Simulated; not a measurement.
## Charge trapping in a frame of liquid HfO2 from 3173 K (135 atoms)

Does an extra electron or hole in a frame of liquid HfO2 from 3173 K (135 atoms) stay spread out, or do the atoms trap it?

Main program and level: unnamed code; Kohn-Sham DFT, r2SCAN, PAW (set soft_1), plane waves.

### 1. Set-up

The cell holds 135 atoms: 45 Hf and 90 O. Its edges and angles: a = 12.448 Å, b = 12.448 Å, c = 12.448 Å, α = 90.0°, β = 90.0°, γ = 90.0°. 135 atoms (45 Zr, 90 O) placed at random at 4.77 g/cm³, melted at 4500 K for 20 ps at fixed volume with the Morse and Coulomb pair potential with partial charges (Pedone, Malavasi, Menziani, Cormack and Segre, J. Phys. Chem. B 110, 11780 (2006)). Snapshot at the end of a hold of 20 ps at 3173 K and fixed volume. Then Zr was replaced by Hf (the potential has no terms for the new elements, so the cell is a start for a DFT relaxation). The volume was set by a measured density of the final compound.

What the set-up can't give: The network of bonds at the start is that of the classical potential that made the cell, and needn't be the one that DFT or experiment would give. Sampling is at Γ alone, for a cell whose shortest periodic width is 12 Å. Spin–orbit coupling is left out, which matters for the levels of the heavy elements. The liquid is relaxed first, so the results are those of a frozen frame at zero temperature.

### 2. Single point at the start

A single point comes first, to see the forces before anything moves.

File input.yaml:

```yaml
crystal:
  lattice:
    - [12.4477, 0.0, 0.0]
    - [0.0, 12.4477, 0.0]
    - [0.0, 0.0, 12.4477]
  atoms:
    - { symbol: Hf, position: [0.02585, 0.98411, 0.74411] }
    - { symbol: Hf, position: [0.83628, 0.28954, 0.06798] }
    - { symbol: Hf, position: [0.38033, 0.18387, 0.23949] }
    - { symbol: Hf, position: [0.19214, 0.50866, 0.86873] }
    - { symbol: Hf, position: [0.0515, 0.30731, 0.85316] }
    - { symbol: Hf, position: [0.38709, 0.95768, 0.09719] }
    - { symbol: Hf, position: [0.75921, 0.06618, 0.64182] }
    - { symbol: Hf, position: [0.39843, 0.95883, 0.7154] }
    - { symbol: Hf, position: [0.10478, 0.78698, 0.92286] }
    - { symbol: Hf, position: [0.34765, 0.32101, 0.49801] }
    - { symbol: Hf, position: [0.04648, 0.85297, 0.45042] }
    - { symbol: Hf, position: [0.68901, 0.77375, 0.06069] }
    - { symbol: Hf, position: [0.71008, 0.56293, 0.49502] }
    - { symbol: Hf, position: [0.74364, 0.87705, 0.33363] }
    - { symbol: Hf, position: [0.14973, 0.46846, 0.60122] }
    - { symbol: Hf, position: [0.11796, 0.06675, 0.23124] }
    - { symbol: Hf, position: [0.90227, 0.98562, 0.01484] }
    - { symbol: Hf, position: [0.89893, 0.45352, 0.28591] }
    - { symbol: Hf, position: [0.54602, 0.39011, 0.33052] }
    - { symbol: Hf, position: [0.81234, 0.17554, 0.34974] }
    - { symbol: Hf, position: [0.42634, 0.44231, 0.70902] }
    - { symbol: Hf, position: [0.51091, 0.20009, 0.85438] }
    - { symbol: Hf, position: [0.61427, 0.9288, 0.8841] }
    - { symbol: Hf, position: [0.95296, 0.57434, 0.97746] }
    - { symbol: Hf, position: [0.26291, 0.82813, 0.35808] }
    - { symbol: Hf, position: [0.74414, 0.37171, 0.82176] }
    - { symbol: Hf, position: [0.71131, 0.66541, 0.77731] }
    - { symbol: Hf, position: [0.42177, 0.68783, 0.87651] }
    - { symbol: Hf, position: [0.20605, 0.00844, 0.54511] }
    - { symbol: Hf, position: [0.6494, 0.07969, 0.13126] }
    - { symbol: Hf, position: [0.39805, 0.42998, 0.05432] }
    - { symbol: Hf, position: [0.6343, 0.27527, 0.57221] }
    [... 97 atom lines left out ...]
    - { symbol: O, position: [0.20026, 0.56539, 0.48732] }
    - { symbol: O, position: [0.39874, 0.79028, 0.25883] }
    - { symbol: O, position: [0.19899, 0.97603, 0.71463] }
    - { symbol: O, position: [0.73144, 0.0341, 0.29696] }
    - { symbol: O, position: [0.73671, 0.41591, 0.56769] }
    - { symbol: O, position: [0.97754, 0.52915, 0.59666] }
kpoints:
  mp_grid: { grid: [1, 1, 1] }
hamiltonian:
  xc: r2scan
  pseudopotentials: { kind: paw, paw: { folder: soft_1 } }
scf:
  occupations: { method: fermi_dirac, width: 0.273 }
output:
  forces: true
```

On the command line:

```console
> dft run input.yaml --threads 32 --pin off --max-ram 143360MiB --backend cuda --events-out ev --progress --plain --runs-dir out
```

What it wrote:

```text
band count auto-derived: 1039 (N_el = 1710.0; filled up to band 855; 990 by the electrons, moments and atoms)
[...]
Pseudopotentials: kind: paw
Pseudopotential: Hf, paw, valence charge 26, recommended cutoff 500 eV (meta_gga), soft_1/Hf.paw
Pseudopotential: O, paw, valence charge 6, recommended cutoff 500 eV (meta_gga), soft_1/O.paw
[... 6 lines on functional and potentials left out ...]
device memory: the entry about to start is reckoned to put 7.9 GiB on a device that reports 182.5 GiB free
GPU FFT provider: cuFFT
GPU libraries: cuBLAS 13.8.1, cuFFT 12.4.0, cuSOLVER 12.3.2
GPU matrix products: emulated (plane waves: as basis.precision tells), large ones in fixed point in workspaces of 1.00 GiB
Crystal: 135 atoms, lattice volume = 1928.712 Å³
Basis set: ecut = 500 eV, 49029 PW (Γ), exchange–correlation on 384×384×384 points (64 copies of the dense FFT grid, shifted against one another)
Bands: 1039, of which v1, the nominal top of the filled ones, is band 855 counted from 1 (854 counted from 0)
Symmetry: 1 space group operations
Space group: P1 (ITA 1), of the structure as read, at distance tolerance 1.2e-4 Å
k-points: 1
[... 7 lines on functional and potentials left out ...]
Initial density: superposition of atomic densities (chi_scale 0.1, normalization cell, long waves kept (reshape's long-wave potential 0.31 eV rms))
Initial wavefunctions: pseudopotential atomic-orbital guess
GPU buffer pool allocated for 884736 grid points (all kernels)
GPU transforms: local potential: pruned to the plane-wave sphere, on 90×90×90; band sums: pruned to the plane-wave sphere, on 96×96×96
[...]
SCF iter   1: F=—  HF=-759407.757223 eV  |F-HF|=—  |Δ(HF+E_count)|=         —  Δρ=8.92e-2  dr2=1.44e2  dr2_τ=6.49e0  ethr=3.10e-3  ⟨swp⟩=5.0  Hψ=3362  notcnv=0
preconditioner: auto → LDOS  [insulator: Δε(μ)=1.113 eV  Ē_g=15.554 eV  σ=0.273 eV  W_gap=0.76  n_scr=618 (ndim 8)  ℏωp=31.1 eV  f_vac=0.075  D(μ)=6.25/eV (n_scr^D=18)  ε∞_Penn≈5.0  β→1.0]
[...]
SCF iter  13: F=—  HF=-759381.201502 eV  |F-HF|=—  |Δ(HF+E_count)|=   4.75e-7  Δρ=9.88e-6  dr2=1.72e-6  dr2_τ=1.94e-7  ethr=6.92e-10  ⟨swp⟩=2.0  Hψ=1890  notcnv=0
SCF iter  14: F=-759381.201502 eV  HF=-759381.201502 eV  |F-HF|=9.36e-8  |Δ(HF+E_count)|=   7.17e-8  Δρ=4.26e-6  dr2=2.44e-7  dr2_τ=3.13e-8  ethr=5.85e-11  ⟨swp⟩=4.0  Hψ=3574  notcnv=0
SCF 1 converged in 14 iterations: F = -759381.201502 eV  dr2 = 2.44e-7
[...]
SCF converged after 14 iterations
Free energy (F): -759381.201502 eV
Harris-Foulkes:  -759381.201502 eV  (|F-HF|=9.36e-8)
Internal energy: -759380.305015 eV  (E = F + TS)
E sigma→0 (E₀):  -759380.753259 eV
Entropy (-TS):   -0.896486 eV (-6.641 meV/atom)
Fermi energy:    11.321362 eV
--- Per-component energies (eV) ---
[...]
Σ components = -759381.201502   (vs F -759381.201502, Δ=0.00e0)
--- Forces (eV/Å), atoms counted from 1 ---
[... 135 lines of forces left out ...]
  max |Σ_I F_I| component: 2.16e-4 eV/Å
```

Run time: 4.4 s. Hardware: 1 × NVIDIA GB200 with 32 threads of Arm Neoverse V2, shared host; peak memory 1.7 GiB; 7.1 s of CPU time.

That memory is the host's; the program planned 7.9 GiB on the GPU.

The r.m.s. force at the start is 1.8 eV/Å.

### 3. Relaxation

With the cell held, the atoms are moved downhill towards a nearby minimum.

File input.yaml:

```yaml
crystal:
  lattice:
    - [12.4477, 0.0, 0.0]
    - [0.0, 12.4477, 0.0]
    - [0.0, 0.0, 12.4477]
  atoms:
    [... the 135 atom lines of step 2 ...]
kpoints:
  mp_grid: { grid: [1, 1, 1] }
hamiltonian:
  xc: r2scan
  pseudopotentials: { kind: paw, paw: { folder: soft_1 } }
scf:
  occupations: { method: fermi_dirac, width: 0.273 }
output:
  forces: true
relax:
  f_tol: 0.06
  max_steps: 150
```

What it wrote:

```text
[...]
Crystal: 135 atoms, lattice volume = 1928.712 Å³
Basis set: ecut = 500 eV, 49029 PW (Γ), exchange–correlation on 384×384×384 points (64 copies of the dense FFT grid, shifted against one another)
Bands: 1085, of which v1, the nominal top of the filled ones, is band 855 counted from 1 (854 counted from 0)
Symmetry: 1 space group operations
[...]
k-points: 1
[...]
SCF iter   1: F=—  HF=-759407.756094 eV  |F-HF|=—  |Δ(HF+E_count)|=         —  Δρ=8.92e-2  dr2=1.44e2  dr2_τ=6.50e0  ethr=3.10e-3  ⟨swp⟩=5.0  Hψ=3553  notcnv=0
[...]
SCF iter   2: F=—  HF=-759461.936771 eV  |F-HF|=—  |Δ(HF+E_count)|=    5.42e1  Δρ=9.51e-2  dr2=2.08e2  dr2_τ=2.17e1  ethr=3.10e-3  ⟨swp⟩=4.0  Hψ=3157  notcnv=0
[...]
SCF iter  11: F=-759381.201487 eV  HF=-759381.201499 eV  |F-HF|=1.23e-5  |Δ(HF+E_count)|=   3.42e-7  Δρ=3.43e-5  dr2=3.29e-5  dr2_τ=1.61e-6  ethr=5.26e-9  ⟨swp⟩=3.0  Hψ=3081  notcnv=0
SCF 1 converged in 11 iterations: F = -759381.201487 eV  dr2 = 3.29e-5
[...]
relax step   1: F+E_penalty+E_count = -759381.20148658 eV  Δ(F+E_penalty+E_count) = +0.000e0 eV  max|allowed force component| = 6.256e0 eV/Å  Δτ_max = 0.0000 Å  (11 SCF iters, dr2 threshold 9.00e-5 eV, accepted)
[... from here on, the SCF cycles and remarks between the steps are left out ...]
relax step   2: F+E_penalty+E_count = -759405.43053203 eV  Δ(F+E_penalty+E_count) = -2.423e1 eV  max|allowed force component| = 3.098e0 eV/Å  Δτ_max = 0.1949 Å  (9 SCF iters, dr2 threshold 1.00e-4 eV, accepted)
relax step   3: F+E_penalty+E_count = -759416.60673931 eV  Δ(F+E_penalty+E_count) = -1.118e1 eV  max|allowed force component| = 1.701e0 eV/Å  Δτ_max = 0.1962 Å  (8 SCF iters, dr2 threshold 1.00e-4 eV, accepted)
relax step   4: F+E_penalty+E_count = -759422.80209601 eV  Δ(F+E_penalty+E_count) = -6.195e0 eV  max|allowed force component| = 1.344e0 eV/Å  Δτ_max = 0.1949 Å  (8 SCF iters, dr2 threshold 1.00e-4 eV, accepted)
relax step   5: F+E_penalty+E_count = -759425.75923634 eV  Δ(F+E_penalty+E_count) = -2.957e0 eV  max|allowed force component| = 9.905e-1 eV/Å  Δτ_max = 0.1960 Å  (8 SCF iters, dr2 threshold 1.00e-4 eV, accepted)
relax step   6: F+E_penalty+E_count = -759427.97210623 eV  Δ(F+E_penalty+E_count) = -2.213e0 eV  max|allowed force component| = 6.421e-1 eV/Å  Δτ_max = 0.2000 Å  (8 SCF iters, dr2 threshold 1.00e-4 eV, accepted)
relax step   7: F+E_penalty+E_count = -759429.71019599 eV  Δ(F+E_penalty+E_count) = -1.738e0 eV  max|allowed force component| = 4.643e-1 eV/Å  Δτ_max = 0.1950 Å  (8 SCF iters, dr2 threshold 1.00e-4 eV, accepted)
relax step   8: F+E_penalty+E_count = -759430.55442493 eV  Δ(F+E_penalty+E_count) = -8.442e-1 eV  max|allowed force component| = 5.091e-1 eV/Å  Δτ_max = 0.2000 Å  (7 SCF iters, dr2 threshold 9.06e-5 eV, accepted)
relax step   9: F+E_penalty+E_count = -759431.18942789 eV  Δ(F+E_penalty+E_count) = -6.350e-1 eV  max|allowed force component| = 4.467e-1 eV/Å  Δτ_max = 0.1951 Å  (7 SCF iters, dr2 threshold 1.00e-4 eV, accepted)
relax step  10: F+E_penalty+E_count = -759431.86439871 eV  Δ(F+E_penalty+E_count) = -6.750e-1 eV  max|allowed force component| = 3.735e-1 eV/Å  Δτ_max = 0.2000 Å  (7 SCF iters, dr2 threshold 1.00e-4 eV, accepted)
relax step  11: F+E_penalty+E_count = -759432.35749005 eV  Δ(F+E_penalty+E_count) = -4.931e-1 eV  max|allowed force component| = 6.164e-1 eV/Å  Δτ_max = 0.1998 Å  (7 SCF iters, dr2 threshold 9.75e-5 eV, accepted)
relax step  12: F+E_penalty+E_count = -759432.73218142 eV  Δ(F+E_penalty+E_count) = -3.747e-1 eV  max|allowed force component| = 5.600e-1 eV/Å  Δτ_max = 0.2000 Å  (7 SCF iters, dr2 threshold 1.00e-4 eV, accepted)
relax step  13: F+E_penalty+E_count = -759433.04415508 eV  Δ(F+E_penalty+E_count) = -3.120e-1 eV  max|allowed force component| = 2.723e-1 eV/Å  Δτ_max = 0.1964 Å  (6 SCF iters, dr2 threshold 1.00e-4 eV, accepted)
relax step  14: F+E_penalty+E_count = -759433.38340978 eV  Δ(F+E_penalty+E_count) = -3.393e-1 eV  max|allowed force component| = 2.135e-1 eV/Å  Δτ_max = 0.2000 Å  (8 SCF iters, dr2 threshold 1.75e-5 eV, accepted)
relax step  15: F+E_penalty+E_count = -759433.47143225 eV  Δ(F+E_penalty+E_count) = -8.802e-2 eV  max|allowed force component| = 6.238e-1 eV/Å  Δτ_max = 0.1951 Å  (8 SCF iters, dr2 threshold 1.08e-5 eV, accepted)
relax step  16: F+E_penalty+E_count = -759433.67332920 eV  Δ(F+E_penalty+E_count) = -2.019e-1 eV  max|allowed force component| = 1.824e-1 eV/Å  Δτ_max = 0.2000 Å  (7 SCF iters, dr2 threshold 1.00e-4 eV, accepted)
relax step  17: F+E_penalty+E_count = -759433.76593280 eV  Δ(F+E_penalty+E_count) = -9.260e-2 eV  max|allowed force component| = 1.895e-1 eV/Å  Δτ_max = 0.2000 Å  (10 SCF iters, accepted)
relax step  18: F+E_penalty+E_count = -759433.83840810 eV  Δ(F+E_penalty+E_count) = -7.248e-2 eV  max|allowed force component| = 2.129e-1 eV/Å  Δτ_max = 0.1950 Å  (10 SCF iters, accepted)
relax step  19: F+E_penalty+E_count = -759433.90260834 eV  Δ(F+E_penalty+E_count) = -6.420e-2 eV  max|allowed force component| = 1.031e-1 eV/Å  Δτ_max = 0.2000 Å  (7 SCF iters, dr2 threshold 4.53e-5 eV, accepted)
relax step  20: F+E_penalty+E_count = -759433.89382527 eV  Δ(F+E_penalty+E_count) = +8.783e-3 eV  max|allowed force component| = 2.708e-1 eV/Å  Δτ_max = 0.2000 Å  (10 SCF iters, rejected (line search))
relax step  21: F+E_penalty+E_count = -759433.92036961 eV  Δ(F+E_penalty+E_count) = -1.776e-2 eV  max|allowed force component| = 1.281e-1 eV/Å  Δτ_max = 0.0979 Å  (10 SCF iters, accepted)
relax step  22: F+E_penalty+E_count = -759433.91969197 eV  Δ(F+E_penalty+E_count) = +6.776e-4 eV  max|allowed force component| = 7.373e-2 eV/Å  Δτ_max = 0.1000 Å  (8 SCF iters, dr2 threshold 3.85e-6 eV, rejected (line search))
relax step  23: F+E_penalty+E_count = -759433.92530182 eV  Δ(F+E_penalty+E_count) = -4.932e-3 eV  max|allowed force component| = 1.109e-1 eV/Å  Δτ_max = 0.0426 Å  (9 SCF iters, accepted)
relax step  24: F+E_penalty+E_count = -759433.92632877 eV  Δ(F+E_penalty+E_count) = -1.027e-3 eV  max|allowed force component| = 5.597e-2 eV/Å  Δτ_max = 0.0317 Å  (6 SCF iters, dr2 threshold 9.20e-6 eV, accepted)
relax step  25: F+E_penalty+E_count = -759433.92633029 eV  Δ(F+E_penalty+E_count) = -1.522e-6 eV  max|allowed force component| = 5.624e-2 eV/Å  Δτ_max = 0.0000 Å  (4 SCF iters, accepted)
SCF converged after 4 iterations
the last check of whether an eigenvalue changes by more than its tolerance under the output density was not made (final_scf_spared)
Free energy (F): -759433.926330 eV
[...]
Internal energy: -759433.892502 eV  (E = F + TS)
E sigma→0 (E₀):  -759433.909416 eV
Entropy (-TS):   -0.033828 eV (-0.251 meV/atom)
Fermi energy:    11.243272 eV
[...]
Σ components = -759433.926330   (vs F -759433.926330, Δ=0.00e0)
--- Forces (eV/Å), atoms counted from 1 ---
[... 135 lines of forces left out ...]
  max |Σ_I F_I| component: 1.86e-4 eV/Å
--- Relaxed structure (25 steps of the walk, 23 accepted, 0 SCFs on fresh bases) ---
  F+E_penalty+E_count = -759433.92633029 eV   max|allowed force component| = 5.624e-2 eV/Å
  atoms:
[... 135 atom lines left out ...]
```

Wall time 35 s (1 × NVIDIA GB200 with 32 threads); peak memory 1.7 GiB.

The relaxation converged after 25 steps, 52.7 eV below its start, with a largest force component of 0.056 eV/Å.

### 4. Single point at the relaxed geometry

The electronic structure is read at the final geometry, in a run of its own.

File input.yaml:

```yaml
crystal:
  lattice:
    - [12.4477, 0.0, 0.0]
    - [0.0, 12.4477, 0.0]
    - [0.0, 0.0, 12.4477]
  atoms:
    - { symbol: Hf, position: [0.05784, 0.97798, 0.74263] }
    - { symbol: Hf, position: [0.83182, 0.25316, 0.06748] }
    - { symbol: Hf, position: [0.37321, 0.14898, 0.26496] }
    - { symbol: Hf, position: [0.16956, 0.52813, 0.85278] }
    - { symbol: Hf, position: [0.02435, 0.25074, 0.79319] }
    - { symbol: Hf, position: [0.41448, 0.9257, 0.10474] }
    [... 123 atom lines left out ...]
    - { symbol: O, position: [0.19442, 0.57224, 0.47521] }
    - { symbol: O, position: [0.3589, 0.793, 0.20946] }
    - { symbol: O, position: [0.2217, 0.96081, 0.69398] }
    - { symbol: O, position: [0.73797, 0.0552, 0.32006] }
    - { symbol: O, position: [0.71979, 0.43836, 0.56784] }
    - { symbol: O, position: [0.9767, 0.51688, 0.59011] }
kpoints:
  mp_grid: { grid: [1, 1, 1] }
hamiltonian:
  xc: r2scan
  pseudopotentials: { kind: paw, paw: { folder: soft_1 } }
scf:
  occupations: { method: fermi_dirac, width: 0.273 }
output:
  forces: true
  stress: true
  populations: true
  dos:
    method: { smearing: { sigma: 0.08 } }
    de: 0.1
    projected: { site_lists: { Hf: [Hf], O: [O] } }
  eigenvalues: true
  write_density: true
  write_potential: true
  volumetric_format: npy
```

What it wrote:

```text
[...]
GPU FFT provider: cuFFT
GPU libraries: cuBLAS 13.8.1, cuFFT 12.4.0, cuSOLVER 12.3.2
[...]
Crystal: 135 atoms, lattice volume = 1928.712 Å³
Basis set: ecut = 500 eV, 49029 PW (Γ), exchange–correlation on 384×384×384 points (64 copies of the dense FFT grid, shifted against one another)
Bands: 1085, of which v1, the nominal top of the filled ones, is band 855 counted from 1 (854 counted from 0)
Symmetry: 1 space group operations
[...]
k-points: 1
[...]
GPU buffer pool allocated for 884736 grid points (all kernels)
[...]
SCF iter   1: F=—  HF=-759459.439909 eV  |F-HF|=—  |Δ(HF+E_count)|=         —  Δρ=8.36e-2  dr2=1.23e2  dr2_τ=6.99e0  ethr=3.10e-3  ⟨swp⟩=5.0  Hψ=3501  notcnv=0
[...]
SCF iter  14: F=-759433.926326 eV  HF=-759433.926326 eV  |F-HF|=2.36e-8  |Δ(HF+E_count)|=   1.19e-7  Δρ=1.13e-6  dr2=2.91e-8  dr2_τ=2.76e-9  ethr=5.85e-12  ⟨swp⟩=14.0  Hψ=8881  notcnv=0
SCF 1 converged in 14 iterations: F = -759433.926326 eV  dr2 = 2.91e-8
[...]
SCF converged after 14 iterations
Free energy (F): -759433.926326 eV
[...]
Internal energy: -759433.892499 eV  (E = F + TS)
E sigma→0 (E₀):  -759433.909412 eV
Entropy (-TS):   -0.033827 eV (-0.251 meV/atom)
Fermi energy:    11.243264 eV
[...]
--- Forces (eV/Å), atoms counted from 1 ---
[... 135 lines of forces left out ...]
  max |Σ_I F_I| component: 1.13e-4 eV/Å
--- Stress (GPa, compression-positive) ---
       -6.587298      -0.042301       0.343958
       -0.042302      -9.387818      -1.176769
        0.343958      -1.176770      -6.297888
  P = ⅓ Tr σ = -7.4243 GPa (-74.243 kbar)
--- Band table (eV) ---
[... left out ...]
--- Löwdin populations: 135 sites ---
  site symbol       q [e]
[... 135 lines, one an atom, left out ...]
  spilling = 0.002964 (of n_electrons = 1710.000000)
```

Wall time 4.5 s (1 × NVIDIA GB200 with 32 threads); peak memory 3.4 GiB; 29 s of CPU time.

That memory is the host's; the program planned 8.3 GiB on the GPU.

The run gave:

```yaml
free_energy: -759433.9263 eV
free_energy_per_atom: -5625.4365 eV/atom
scf_cycles: 14
pressure: -7.424 GPa
r_m_s_force_component: 0.01229 eV/Å
longest_force: 0.06397 eV/Å
fermi_energy: 11.24 eV
spacing_of_highest_filled_and_lowest_empty_level: 4.046 eV
spilling_of_the_projection: 0.002964
```

Löwdin charges by element and coordination (they lack the spilled electrons, 0.038 e an atom on average):

| element | coordination | atoms | mean charge (e) | spread | least | most |
| --- | --- | --- | --- | --- | --- | --- |
| Hf | all | 45 | 1.54 | 0.0301 | 1.46 | 1.61 |
| Hf | 4 | 1 | 1.56 | 0 | 1.56 | 1.56 |
| Hf | 5 | 11 | 1.54 | 0.0303 | 1.48 | 1.59 |
| Hf | 6 | 26 | 1.54 | 0.0309 | 1.46 | 1.61 |
| Hf | 7 | 7 | 1.53 | 0.0245 | 1.49 | 1.57 |
| O | all | 90 | -0.713 | 0.0314 | -0.777 | -0.636 |
| O | 2 | 16 | -0.683 | 0.0254 | -0.734 | -0.636 |
| O | 3 | 64 | -0.718 | 0.0279 | -0.777 | -0.652 |
| O | 4 | 10 | -0.732 | 0.0301 | -0.762 | -0.647 |

Density of states as counts of states in windows of 1 eV (from the Fermi level), total and some projections:

| from (eV) | to (eV) | total | O p | Hf d | Hf f |
| --- | --- | --- | --- | --- | --- |
| -14 | -13 | 189.8 | 0.9 | 0.1 | 188.6 |
| -13 | -12 | 434.2 | 2.2 | 0.2 | 431.3 |
| -12 | -11 | 6.1 | 0.0 | 0.0 | 6.0 |
| -11 | -8 | 0.0 | 0.0 | 0.0 | 0.0 |
| -8 | -7 | 17.2 | 12.1 | 3.6 | 0.1 |
| -7 | -6 | 89.4 | 63.7 | 20.1 | 0.4 |
| -6 | -5 | 120.4 | 90.4 | 23.9 | 0.7 |
| -5 | -4 | 121.2 | 99.9 | 15.5 | 0.8 |
| -4 | -3 | 131.7 | 118.0 | 9.3 | 0.8 |
| -3 | -2 | 60.3 | 56.2 | 2.6 | 0.3 |
| -2 | 1 | 0.0 | 0.0 | 0.0 | 0.0 |
| 1 | 2 | 2.0 | 0.1 | 0.9 | 0.0 |
| 2 | 3 | 49.9 | 4.7 | 39.8 | 0.0 |
| 3 | 4 | 106.5 | 11.9 | 82.9 | 0.0 |
| 4 | 5 | 95.4 | 13.7 | 67.0 | 0.0 |

The curve was stored every 0.100 eV, coarse against its broadening of 0.08 eV, so these counts are rough.

Between -26 and -14 eV lie 180 more states.

The stored curve holds about 1350 of the 1710 electrons; the rest, give or take the few that broadening carries across the Fermi level, lie in deeper levels below its range.

Not all projections were asked for or kept, so they needn't add up to the total.

The levels nearest the highest filled one (over half full), pooled over k-points and spins:

| level less the highest filled one (eV) | occupation |
| --- | --- |
| -0.382 | 2 |
| -0.299 | 2 |
| -0.27 | 2 |
| -0.232 | 2 |
| -0.155 | 2.00 |
| 0 | 2.00 |
| 4.05 | 0.001 |
| 4.20 | 0.001 |
| 4.32 | 0.001 |
| 4.39 | 0 |
| 4.44 | 0 |
| 4.49 | 0 |

Between filled and empty levels lie 4.05 eV (at Γ alone); a semilocal functional tends to put such gaps too low. In a disordered cell it changes from sample to sample and from frame to frame. Mean Löwdin charges: Hf +1.54, O -0.71 e. The largest share in the top eV of filled states is O p (94 % of the projected weight), and in the lowest eV of empty states Hf d (81 % of the projected weight).

(Continued in part 2 of 4.)

[Logs are printed without paths, hosts, clocks, repeated set-up lines and the standing remarks that a program may print on its own settings, such as how far it seeks lower states.]

[Hosts, paths, dates, database ids (printed as entryN), source tags and the programs' standing remarks are cut or masked in the printed files.]
